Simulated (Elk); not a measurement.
**SrFeO3: moments or none**

Wanted: the moments of SrFeO3 and the energy gained by spin polarisation.

Main program and level: Elk 11.2.3 (patched build); PBE with U = 5.40 eV, J = 0.90 eV on Fe d; all-electron APW+lo, Dirac cores, scalar-relativistic bands.

**What experiment says.**

“Neutron diffraction study of spin and charge ordering in SrFeO(3-delta)” (2012, arxiv:1207.0921) reports for SrFeO3, cubic perovskite, by single-crystal neutron diffraction (floating-zone crystal annealed at 5 kbar oxygen, 2 K): moment (ordered Fe4+ moment in helical phase I) 2.96 ± 0.012 μB.

This is a report of a sequence of runs, with most program output left out.

## Step 1: Set-up

It takes space group Pm-3m (No. 221, cubic). Conventional cell: a = 3.829 Å, b = 3.829 Å, c = 3.829 Å, α = 90.00°, β = 90.00°, γ = 90.00°. Nearest to Sr lie 12 O at 2.71 Å. Nearest to Fe lie 6 O at 1.91 Å. Nearest to O lie 2 Fe at 1.91 Å and 4 Sr at 2.71 Å. Farther neighbours and most contacts between anions are not listed.

The cell comes from a database of computed structures and need not be the stable phase.

## Step 2: Run 1 (ferro +)

The parallel start comes first: it fits the smallest cell, keeps the most symmetry and shows whether parallel moments form. A Hubbard term is added for the open shell, at a value in common use.

Moments are seeded by fields in the spheres (the last three columns under atoms), set against the wanted direction and reduced each loop.

The input, elk.in:

```
tasks
  0

xctype
  20

reducebf
  0.6

epsengy
  1e-05

maxscl
  100

rgkmax
  7.0

nempty
  12

swidth
  0.003

lmaxi
  3

spinpol
  .true.

sppath
  './'

avec
  7.23540945153 0.00000000000 0.00000000000
  0.00000000000 7.23540945153 0.00000000000
  0.00000000000 0.00000000000 7.23540945153

atoms
  3
  'Sr.in'
  1
  0.0000000000 0.0000000000 0.0000000000   0.000000 0.000000 0.000000
  'Fe.in'
  1
  0.5000000000 0.5000000000 0.5000000000   0.000000 0.000000 -0.600000
  'O.in'
  3
  0.0000000000 0.5000000000 0.5000000000   0.000000 0.000000 0.000000
  0.5000000000 0.0000000000 0.5000000000   0.000000 0.000000 0.000000
  0.5000000000 0.5000000000 0.0000000000   0.000000 0.000000 0.000000

ngridk
  6 6 6

dft+u
  1 1
  2 2 0.198446 0.033074
```

Run with:

```bash
OMP_NUM_THREADS=4 elk
```

It took 2.4 min on 4 threads of Arm Neoverse V2, shared host; peak memory 0.4 GiB.

Spin moment in the muffin-tin sphere by atom:

| atom | spin moment in the muffin-tin sphere (μB) |
| --- | --- |
| Sr1 | 0.01 |
| Fe2 | 3.70 |
| O3 | 0.07 |
| O4 | 0.07 |
| O5 | 0.07 |

This step gave:

- density of states at the Fermi level: 0.5632 states/eV/cell
- moment between the spheres: 0.1447 μB
- magnetization: 4.070 μB
- final state: ferromagnetic

After 24 cycles the largest moment stands at 3.70 μB.

## Step 3: Run 2 (no spin polarisation)

A run without seeds gives the energy of the state without moments.

Edit elk.in of step 2 so:

```diff
@@ -5,5 +5,2 @@
   20
-
-reducebf
-  0.6
 
@@ -27,5 +24,2 @@
 
-spinpol
-  .true.
-
 sppath
@@ -45,3 +39,3 @@
   1
-  0.5000000000 0.5000000000 0.5000000000   0.000000 0.000000 -0.600000
+  0.5000000000 0.5000000000 0.5000000000   0.000000 0.000000 0.000000
   'O.in'
```

Run with:

```bash
OMP_NUM_THREADS=4 elk
```

Elapsed: 61 s, on 4 threads; peak memory 0.35 GiB.

Read from the output:

| Property | Result |
| --- | --- |
| density of states at the Fermi level | 8.839 states/eV/cell |
| final state | non-magnetic (no spin polarisation) |

It lies 2621 meV a seeded atom over the first start.

## Step 4: The states side by side

These are free energies at a smearing of 0.0816 eV, so its entropy term is in the differences. They are divided by the number of seeded atoms, so that cells of unlike size compare.

Orders:

| start | final state | typed order kept | energy over the lowest (meV a seeded atom) | largest sphere moment (μB) | net moment (μB a primitive cell) | DOS at the Fermi level (states/eV a primitive cell) | mesh matched | CPU time (s) |
| --- | --- | --- | --- | --- | --- | --- | --- | --- |
| ferro + | ferromagnetic | yes | 0 | 3.696 | 4.07 | 0.5632 | yes | 527.9 |
| no spin polarisation | non-magnetic | - | 2621 | 0 | 0 | 8.839 | yes | 230.2 |

## Step 5: Spin–orbit coupling

Orbital moments arise only with spin–orbit coupling, and measured moments hold them.

The run goes on from the saved lowest state, with the moments along the z axis of the cell.

Edit elk.in of step 3 so:

```diff
@@ -1,3 +1,4 @@
 tasks
-  0
+  1
+  15
 
@@ -5,2 +6,5 @@
   20
+
+reducebf
+  0.6
 
@@ -24,2 +28,11 @@
 
+spinpol
+  .true.
+
+spinorb
+  .true.
+
+cmagz
+  .true.
+
 sppath
@@ -39,3 +52,3 @@
   1
-  0.5000000000 0.5000000000 0.5000000000   0.000000 0.000000 0.000000
+  0.5000000000 0.5000000000 0.5000000000   0.000000 0.000000 -0.000600
   'O.in'
```

Run with:

```bash
OMP_NUM_THREADS=4 elk
```

Wall time 6 min (4 threads); peak memory 0.42 GiB.

Spin moment in the muffin-tin sphere by atom:

| atom | spin moment in the muffin-tin sphere (μB) |
| --- | --- |
| Sr1 | 0.01 |
| Fe2 | 3.69 |
| O3 | 0.07 |
| O4 | 0.07 |
| O5 | 0.07 |

Numbers from this step:

```
density of states at the Fermi level : 0.5641 states/eV/cell
moment between the spheres           : 0.1447 μB
magnetization                        : 4.067 μB
final state                          : ferromagnetic
```

Orbital moment <L> in the sphere by atom:

| atom | x (μB) | y (μB) | z (μB) | size |
| --- | --- | --- | --- | --- |
| Sr1 | 0.0000 | 0.0000 | 0.0001 | 0.0001 |
| Fe2 | 0.0000 | 0.0000 | 0.0105 | 0.0105 |
| O3 | 0.0000 | 0.0000 | 0.0026 | 0.0026 |
| O4 | 0.0000 | 0.0000 | 0.0026 | 0.0026 |
| O5 | 0.0000 | 0.0000 | -0.0006 | 0.0006 |

## Step 6: Results

| Quantity | Value |
| --- | --- |
| lower run | with moments |
| largest site moment | 3.70 μB |
| run without spin seeds, over the lowest | 2621 meV a seeded atom |
| with spin–orbit coupling: largest spin moment and its orbital moment | 3.69 and 0.0105 μB |

The crystal holds moments, up to 3.70 μB, and gains 2621 meV a seeded atom by them. Under a U a spinless open shell is left with part-filled orbitals, which the U penalises, so its energy is no clean measure of what the moments gain. The orbital moment is almost quenched. No antiferromagnetic order was tried, so the session says nothing on how the moments order. Computed site moments are spin alone, inside the muffin-tin sphere; measured ones also hold the orbital part and what lies outside the sphere, and fluctuations can lower them. With a GGA and lmaxo under 10 this build's totals carry angular errors that reach some ten meV an atom in oxides, so smaller differences are in doubt. Under a U a part-filled d shell can order its orbitals; no such lower state was searched for, and the cell's symmetry can forbid it.

Comparison with the measured values:

```
        quantity  measured  PBE with U = 5.40 eV, J = 0.90 eV on Fe d
moment (Fe) (μB)      2.96                             3.70 (+24.9 %)
```

Measured values from arxiv:1207.0921 (2012).

Verdict: The moment is off by +24.9 %. No cell relaxation is part of this session.

[Logs and program files are shortened in this print: banners, set-up blocks, solver, clock and traceback lines can be left out without a mark of their own.]

[Logs are printed without paths, hosts, clocks, repeated set-up lines and the standing remarks that a program may print on its own settings, such as how far it seeks lower states.]

[Hosts, paths, dates, database ids (printed as entryN), source tags and the programs' standing remarks are cut or masked in the printed files.]

[Where a cell is said to come from a database of computed structures, the database is the Materials Project.]
